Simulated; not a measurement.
# Optical response of a layer of BeVCl2O (model structure), part 2 of 2

Wanted: the polarisability per area and the absorbance of a BeVCl2O (model structure) sheet. The structure is a model built here, which may or may not match a known phase.

DFT, PBE+U, plane-wave PAW, default files, scalar-relativistic, independent-particle optical response without local fields.

So far: Starting point; Relaxation.

## (3) Ground state and bands

The self-consistent density comes first; it also tells whether there is a gap, which decides the occupations and the need for a Drude term.

This step: DFT, PBE+U, plane-wave PAW, default files, scalar-relativistic, ground state.

input.yaml

```yaml
crystal:
  lattice:
    - [4.4620052345, 0.0, 0.0]
    - [0.0, 3.1528136512, 0.0]
    - [0.0, 0.0, 29.904730319]
  atoms:
    - { symbol: V, position: [0.5119814987, 0.0, 0.3309074086], spin: 2.0 }
    - { symbol: Cl, position: [0.5059231627, 0.5, 0.3901926334] }
    - { symbol: Cl, position: [0.4398811627, 0.5, 0.2652939803] }
    - { symbol: O, position: [-0.0059889207, 0.0, 0.3164742979] }
    - { symbol: Be, position: [0.0455635866, 0.5, 0.306301002] }
  periodic: [true, true, false]
magnetization:
  spin_polarized: true
kpoints:
  mp_grid: { grid: [6, 8, 1] }
  band_path:
    path:
      - [0.0, 0.0, 0.0]
      - [-0.5, 0.0, 0.0]
      - [-0.5, -0.5, 0.0]
      - [0.0, -0.5, 0.0]
      - [0.0, 0.0, 0.0]
      - [-0.5, -0.5, 0.0]
    npoints: 12
scf:
  occupations: { method: fermi_dirac, width: 0.05 }
  n_extra_bands: 9
hamiltonian:
  xc: pbe
  pseudopotentials: { kind: paw }
  hubbard: [{ species: V, l: d, u_eff: 3.25 }]
output:
  forces: true
  stress: true
  populations: true
  write_bands: true
  write_density: true
  write_potential: true
  elf: true
  volumetric_format: npy
```

Started as:

```bash
$ dft run input.yaml --threads 4 --pin off --max-ram 8192MiB --backend cpu --events-out ev --progress --plain --runs-dir out
```

Numbers of over 12 decimals in the logs are rounded to 6 here.

The log of the run:

```text
[...]
Crystal: 5 atoms, lattice volume = 439.904 Å³
Basis set: ecut = 420 eV, 8601 PW (Γ), exchange–correlation on 60×48×432 points (8 copies of the dense FFT grid, shifted against one another)
Bands: 27, of which v1, the nominal top of the filled ones, is band 18 counted from 1 (17 counted from 0)
Symmetry: 2 space group operations
[...]
k-points: 20 of 48 (time reversal used)
[...]
Starting moments: Σ|m| = 2 μB on 1 of 5 sites
[...]
SCF iter   1: F=—  HF=-5734.610497 eV  |F-HF|=—  |Δ(HF+E_count)|=         —  Δρ=2.32e-2 (↑2.32e-2 ↓1.99e-2)  dr2=7.10e0  dr2_m=5.25e-1  M=3.000 μB ∫|m|=3.116 μB  β_m=1.00  ethr=3.10e-3  ⟨swp⟩=16.9  Hψ=9610  notcnv=0  defer=11
[...]
SCF iter  24: F=-5734.812047 eV  HF=-5734.812047 eV  |F-HF|=5.62e-9  |Δ(HF+E_count)|=   3.86e-8  Δρ=8.32e-7 (↑8.32e-7 ↓4.92e-7)  dr2=9.41e-9  dr2_m=5.12e-10  M=3.000 μB ∫|m|=3.104 μB  ethr=9.18e-11  ⟨swp⟩=10.2  Hψ=7787  notcnv=0
SCF 1 converged in 24 iterations: F = -5734.812047 eV  dr2 = 9.41e-9
[...]
WARN: The output density's exchange-correlation potential varies sharply where the density is thin. Do not read a vacuum level from v_tot or v_xc, or from such a field of the output density. On a cell that repeats whose density bears no net charge and no dipole along the vacuum's axis use v_es (v_loc + v_h of the components); under efield.dipole_correction with no amplitude use v_es + v_field, which holds any externa [...]
NSCF: frozen V_eff on 61 k-points
SCF converged after 24 iterations
an eigenvalue changed by more than its tolerance at an iteration that met the thresholds in force, so the SCF went on 2 times, its first undamped step at iteration 22: the last check found none over its tolerance
Magnetization: 3.0000 μB (19.0000 up, 16.0000 down)
Absolute magnetization: 3.1032 μB (∫|ρ↑−ρ↓|, with the PAW one-centre terms)
[...]
Per-site moments (μB) at R_I (Å): [(2.252165, 0.904901), (0.012317, 0.978677), (0.00433694, 0.884663), (0.00219401, 0.669030), (0.00519298, 0.669030)]
Free energy (F): -5734.812047 eV
[...]
Internal energy: -5734.812047 eV  (E = F + TS)
E sigma→0 (E₀):  -5734.812047 eV
Fermi energy:    -4.527170 eV
[...]
--- Forces (eV/Å), atoms counted from 1 ---
  atom   1  V     -0.00470556     0.00000000     0.00177252
  atom   2  Cl     0.00125154     0.00000000     0.00003332
  atom   3  Cl     0.00305520     0.00000000    -0.00288356
  atom   4  O     -0.00203936     0.00000000    -0.00504148
  atom   5  Be     0.00241407     0.00000000     0.00610298
  max |Σ_I F_I| component: 2.41e-5 eV/Å
--- 2D stress c σ (N/m, compression-positive) ---
        0.030428       0.000000       0.000000
        0.000000       0.003283       0.000000
        0.000000       0.000000       0.000000
  P = ½ c Tr σ = 0.0169 N/m
--- Band table (eV; the first three rows and the last of 40) ---
  k-point 0 ↑: bands = [... 14 lower, -8.3588, -7.4282, -7.3517, -6.7794, -5.8629, -3.3060, -2.4808, -2.3159, ... 5 higher]
  k-point 1 ↑: bands = [... 14 lower, -8.4567, -7.9742, -7.0793, -6.7902, -5.9067, -3.1505, -2.6244, -2.0864, ... 5 higher]
  k-point 2 ↑: bands = [... 14 lower, -8.7433, -8.4196, -6.9940, -6.5203, -6.0665, -2.8782, -2.6213, -1.7107, ... 5 higher]
  k-point 19 ↓: bands = [... 14 lower, -8.7454, -7.8496, -2.1164, -1.3783, -1.1389, -0.9444, -0.3927, 0.0507, ... 5 higher]
  the weakly bound empty levels are not read free of the cell's end (hubbard_term)
Occupation matrices written to <dir>
--- Löwdin populations: 5 sites ---
  site symbol       q [e]    m [muB]
     0      V     12.1041     2.9349
     1     Cl      7.3760     0.0077
     2     Cl      7.4625     0.0045
     3      O      7.2151     0.0025
     4     Be      0.4489     0.0028
  spilling = 0.011242 (of n_electrons = 35.000000)
```

The job ended after 85 s (4 threads of AMD EPYC 7R43, shared host; peak memory 1.4 GiB).

Reading the cycles: dr2 is the Hartree energy of the density residual (eV), the measure of convergence; HF is the Harris–Foulkes estimate of the energy, which meets the free energy F at convergence.

This step gave:

* free energy: -5734.8120 eV
* Fermi energy: -4.527 eV
* gap by band count: 2.507 eV
* magnetization: 3.000 μB
* absolute magnetization: 3.103 μB
* site moments: 2.252, 0.01232, 0.004337, 0.002194, 0.005193 μB
* electrons: 35
* symmetry operations: 2
* gap on the k-mesh: 2.507 eV
* gap on the path: 2.507 eV

There is a gap, 2.51 eV on the path, so no carriers' term is needed. The cell is left with forces up to 0.01 eV/Å after its relaxation.

Both spins together. The electronic bands at the labelled points (eV, zero at the Fermi level; v1 is the highest filled band, c1 the lowest empty one):

```csv
point,v4,v3,v2,v1,c1,c2,c3,c4
Γ,-2.83,-2.66,-2.25,-1.34,1.22,1.26,2.05,2.21
halfway,-2.81,-2.66,-2.07,-1.57,1.60,1.96,2.04,2.58
X,-2.79,-2.66,-1.90,-1.71,1.76,2.04,2.22,2.76
halfway,-3.43,-2.26,-2.01,-1.62,1.91,2.35,2.58,2.76
S,-3.32,-2.09,-1.86,-1.29,2.02,2.41,2.41,3.15
halfway,-3.23,-2.21,-2.00,-1.29,1.66,2.15,2.15,3.10
Y,-3.12,-2.19,-2.02,-1.29,1.28,1.82,2.13,2.77
halfway,-3.36,-2.47,-1.99,-1.54,1.65,1.91,2.05,2.27
Γ,-2.83,-2.66,-2.25,-1.34,1.22,1.26,2.05,2.21
halfway,-3.38,-2.39,-2.01,-1.66,1.91,2.17,2.21,2.50
S,-3.32,-2.09,-1.86,-1.29,2.02,2.41,2.41,3.15
```

Spin density in the ca plane at fractional y = 0.500, with atoms of Cl and Be within 0.2 Å of it.

Ten even steps from '0' (-3.14 × 1e-2 e/Å³) to '9' (4.41 × 1e-2 e/Å³), each cell a mean:
```
44444444444444444444444444444444444444444444
44444444444444444444455444444444444444444444
44444444444444444444456654345544444444444444
44444444444444444434568753347754444444444444
44444444444444455433479963139964444444444444
44444444444444457522469962026654444444444444
44444444444444445421369962148754444444444444
44444444444444444542368853369754444444444444
44444444444444444653357654345544444444444444
44444444444444444544456544444444444444444444
44444444444444444444445444444444444444444444
44444444444444444444444444444444444444444444
```

ELF in the ca plane at fractional y = 0.500, with atoms of Cl and Be within 0.2 Å of it. It is the smooth field of the valence electrons, not physical close to the nuclei.

Ten even steps from '0' (0.00) to '9' (0.89), each cell a mean:
```
00000000000000000000000000000000000000000000
00000000000000000000001100024553200000000000
00000000000000013443211101368887521000000000
00000000000000246888631112689999741000000000
00000000000001468999973114798899852000000000
00000000000002589977984114884489852000000000
00000000000002589944884114787799852000000000
00000000000002589977884213699999741000000000
00000000000001368999974212479998631000000000
00000000000000246888851110136665310000000000
00000000000000013455300000001111000000000000
00000000000000000111000000000000000000000000
```

## (4) Spectrum

The spectrum is a sum over vertical transitions between filled and empty bands at the fixed density, so many empty bands are needed.

This step: DFT, PBE+U, plane-wave PAW, default files, scalar-relativistic, independent-particle optical response without local fields.

input.yaml, the sections that differ from step 3:

```yaml
kpoints:
  mp_grid: { grid: [6, 8, 1] }
scf:
  occupations: { method: gaussian, width: 0.02 }
output:
  optics:
    e_range: [0, 12]
    de: 0.05
    sigma: 0.1
    nscf_kmesh: { grid: [8, 12, 1] }
    bands: { spectra_wanted_up_to: 12 }
# crystal, magnetization, hamiltonian: as in step 3
```

The log of the run:

```text
[...]
Crystal: 5 atoms, lattice volume = 439.904 Å³
Basis set: ecut = 420 eV, 8601 PW (Γ)
Bands: 24, of which v1, the nominal top of the filled ones, is band 18 counted from 1 (17 counted from 0)
Symmetry: 2 space group operations
[...]
k-points: 20 of 48 (time reversal used)
[...]
Starting moments: Σ|m| = 2 μB on 1 of 5 sites
[...]
SCF iter   1: F=—  HF=-5734.607486 eV  |F-HF|=—  |Δ(HF+E_count)|=         —  Δρ=2.32e-2 (↑2.32e-2 ↓1.99e-2)  dr2=7.08e0  dr2_m=5.31e-1  M=3.000 μB ∫|m|=3.116 μB  β_m=1.00  ethr=3.10e-3  ⟨swp⟩=17.6  Hψ=8501  notcnv=0
[...]
SCF iter   5: F=—  HF=-5734.649196 eV  |F-HF|=—  |Δ(HF+E_count)|=   1.47e-1  Δρ=8.96e-4 (↑8.96e-4 ↓5.83e-4)  dr2=4.37e-3  dr2_m=4.94e-4  M=3.000 μB ∫|m|=3.157 μB  β_m=0.30  ethr=4.47e-5  ⟨swp⟩=3.5  Hψ=2357  notcnv=0  defer=57
[...]
spin-set hold released at iteration 5 (site moments contracting): the magnetisation degrees of freedom join the quasi-Newton model from the next iteration; the mixer history was flushed
SCF iter   6: F=—  HF=-5734.726710 eV  |F-HF|=—  |Δ(HF+E_count)|=   7.75e-2  Δρ=7.58e-4 (↑7.58e-4 ↓4.17e-4)  dr2=2.28e-3  dr2_m=4.66e-4  M=3.000 μB ∫|m|=3.147 μB  β_m=0.65  ethr=1.25e-5  ⟨swp⟩=3.0  Hψ=1758  notcnv=0  defer=58
[...]
SCF iter  22: F=-5734.812281 eV  HF=-5734.812281 eV  |F-HF|=1.27e-11  |Δ(HF+E_count)|=  9.09e-13  Δρ=2.66e-8 (↑2.66e-8 ↓1.39e-8)  dr2=7.61e-12  dr2_m=6.47e-13  M=3.000 μB ∫|m|=3.104 μB  ethr=1.00e-12  ⟨swp⟩=2.3  Hψ=2791  notcnv=0
SCF 1 converged in 22 iterations: F = -5734.812281 eV  dr2 = 7.61e-12
[...]
output.optics: what the bands over the 68 summed would add to eps1, eps2 and the energy-loss function is held between a lower and an upper bound (8 Lanczos steps). eps1, eps2 and their loss function (loss_summed_bands) are given on every row as the summed bands alone make them. Along an axis, on a row where the two bounds hold the loss function to about 1 % of the greater of itself and 0.5 % of |1/eps|, its cell (loss_completed) is given, with the completed eps1 and eps2 that it is formed of (a cell that is left empty reads nan in the table and null in the record). The two bounds hold it so along every axis on all 241 rows up to 12.000 eV. [rest of the remark cut]
SCF converged after 22 iterations
Magnetization: 3.0000 μB (19.0000 up, 16.0000 down)
Absolute magnetization: 3.1032 μB (∫|ρ↑−ρ↓|, with the PAW one-centre terms)
[...]
Per-site moments (μB) at R_I (Å): [(2.252170, 0.904901), (0.012317, 0.978677), (0.00433596, 0.884663), (0.00219289, 0.669030), (0.0051939, 0.669030)]
Free energy (F): -5734.812281 eV
[...]
Internal energy: -5734.812281 eV  (E = F + TS)
E sigma→0 (E₀):  -5734.812281 eV
Fermi energy:    -4.559487 eV
[...]
--- Band table (eV; the first three rows and the last of 40) ---
  k-point 0 ↑: bands = [... 14 lower, -8.3587, -7.4281, -7.3516, -6.7793, -5.8630, -3.3057, -2.4808, -2.3154, ... 2 higher]
  k-point 1 ↑: bands = [... 14 lower, -8.4565, -7.9742, -7.0792, -6.7901, -5.9069, -3.1501, -2.6243, -2.0859, ... 2 higher]
  k-point 2 ↑: bands = [... 14 lower, -8.7433, -8.4195, -6.9939, -6.5203, -6.0666, -2.8777, -2.6212, -1.7104, ... 2 higher]
  k-point 19 ↓: bands = [... 14 lower, -8.7454, -7.8496, -2.1163, -1.3782, -1.1389, -0.9442, -0.3927, 0.0508, ... 2 higher]
  the weakly bound empty levels are not read free of the cell's end (hubbard_term)
Occupation matrices written to <dir>
```

Run time: 5.1 min. Hardware: 4 threads; peak memory 2.6 GiB; 19 min of CPU time.

This step gave:

```
site moments                                          : 2.252, 0.01232, 0.004336, 0.002193, 0.005194 μB
static polarisability along x                         : 1.338 Å
onset (0.5 % absorbance, or the direct gap if higher) : 3.753 eV
strongest absorbance peak                             : 7.961 eV
peak absorbance                                       : 13.58 %
least direct gap on the mesh                          : 2.557 eV
bands summed                                          : 68
spectra valid up to                                   : 15.81 eV
program's estimate of the k-sum error in Im epsilon   : 0.08 %
electrons in the f-sum                                : 20.23
```

The absorbance of the free sheet has structure finer than the step of the table below, so its rows give means over 0.25 eV, whole bins alone (the curve runs from 0 to 12 eV). Peaks (eV: height): E ∥ x 7.950: 13.6; E ∥ y 3.450: 2.83, 5.650: 7.02, 6.750: 9.89, 9.450: 10.3, 10.800: 15.5.

The absorbance of the free sheet by photon energy; means over each step:

```csv
photon energy (eV),E ∥ x (%),E ∥ y (%)
2.25,4.2e-4,0
2.50,0.142,3.9e-5
2.75,0.438,6.2e-4
3.00,0.426,0.00416
3.25,0.419,0.693
3.50,0.432,2.25
3.75,0.549,0.554
4.00,0.750,0.407
4.25,0.618,0.771
4.50,0.455,1.40
4.75,0.896,1.55
5.00,2.18,2.90
5.25,2.63,3.74
5.50,2.37,5.67
5.75,3.49,6.10
6.00,5.49,4.62
6.25,5.50,5.75
6.50,5.56,7.37
6.75,6.29,9.40
7.00,7.66,8.61
7.25,8.37,8.20
7.50,8.64,8.72
7.75,9.55,8.07
8.00,12.3,6.78
8.25,8.86,5.66
8.50,7.28,8.62
8.75,6.71,9.13
9.00,7.29,8.56
9.25,7.21,9.40
9.50,7.94,9.86
9.75,7.94,8.45
10.00,9.61,9.07
10.25,10.3,11.2
10.50,9.52,12.0
10.75,9.82,14.9
11.00,10.2,14.4
11.25,9.70,13.9
11.50,9.30,13.5
11.75,9.89,13.3
```

The Im polarisability per area has structure finer than the step of the table below, so its rows give means over 0.5 eV, whole bins alone (the curve runs from 0 to 12 eV). Peaks (eV: height): E ∥ x 7.35: 2.20, 7.95: 3.12, 10.20: 1.80; E ∥ y 3.45: 1.33, 5.65: 2.10, 6.75: 2.56, 8.65: 1.91, 10.80: 2.69.

Im polarisability per area against photon energy; means over each step:

```csv
photon energy (eV),E ∥ x (Å),E ∥ y (Å)
2.0,0,0
2.5,0.107,6.1e-5
3.0,0.226,0.0189
3.5,0.198,0.752
4.0,0.284,0.176
4.5,0.173,0.443
5.0,0.663,0.885
5.5,0.733,1.68
6.0,1.46,1.39
6.5,1.42,1.95
7.0,1.81,2.16
7.5,2.01,1.95
8.0,2.48,1.42
8.5,1.47,1.65
9.0,1.35,1.69
9.5,1.39,1.73
10.0,1.64,1.63
10.5,1.62,2.14
11.0,1.61,2.46
11.5,1.42,2.13
```

Table of Re polarisability per area by photon energy:

```csv
photon energy (eV),E ∥ x (Å),E ∥ y (Å)
0.00,1.34,1.50
0.25,1.34,1.50
0.50,1.34,1.51
0.75,1.35,1.52
1.00,1.36,1.53
1.25,1.38,1.55
1.50,1.40,1.57
1.75,1.43,1.60
2.00,1.47,1.64
2.25,1.53,1.68
2.50,1.70,1.75
2.75,1.57,1.84
3.00,1.53,2.00
3.25,1.54,2.53
3.50,1.60,1.55
3.75,1.67,1.50
4.00,1.64,1.93
4.25,1.60,2.12
4.50,1.84,2.19
4.75,2.17,2.39
5.00,2.26,2.51
5.25,1.90,2.49
5.50,1.99,2.50
5.75,2.48,1.46
6.00,2.07,1.88
6.25,1.63,1.98
6.50,1.84,2.04
6.75,1.91,1.58
7.00,1.65,1.06
7.25,1.66,1.05
7.50,1.10,0.819
7.75,1.49,0.618
8.00,0.305,0.345
8.25,0.00622,1.03
8.50,0.107,1.22
8.75,0.505,0.737
9.00,0.486,0.814
9.25,0.564,0.812
9.50,0.584,0.531
9.75,0.641,0.639
10.00,0.710,0.879
10.25,0.357,0.895
10.50,0.278,0.974
10.75,0.292,0.643
11.00,0.215,0.142
11.25,-7.5e-5,-0.209
11.50,0.131,-0.162
11.75,0.171,-0.303
12.00,0.0712,-0.420
```

## (5) Results

| Property | Result |
| --- | --- |
| gap on the path | 2.51 eV |
| static polarisability along x | 1.34 Å |
| onset (0.5 % absorbance, or the direct gap if higher) | 3.75 eV |
| strongest absorbance peak | 7.96 eV |
| peak absorbance | 13.6 % |

What this shows: At this level (PBE+U, independent particles) the BeVCl2O sheet has a static in-plane polarisability of 1.34 Å and absorbs 0.0 % of green light at normal incidence (E ∥ x). The absorbance passes 0.5 % only at 3.75 eV, 1.20 eV above the least direct gap: the lowest transitions are weak or forbidden for this polarisation, or few states take part. In the base run the highest peak of the absorbance is 13.6 % of normally incident light, at 7.96 eV (E ∥ x, up to 12 eV). Excitons and phonon-assisted transitions are missing, and so are local fields. In the base run ε includes the program's bounded estimate of what the bands above those summed add. The magnetic state comes from one start and need not be the lowest. In the base run the cell is 31.3 Å high, and the in-plane polarisability is (ε − 1) times that height over 4π; a run in another cell uses its own height.

[Logs are printed without paths, hosts, clocks, repeated set-up lines and the standing remarks that a program may print on its own settings, such as how far it seeks lower states.]

[Hosts, paths, dates, database ids (printed as entryN), source tags and the programs' standing remarks are cut or masked in the printed files.]
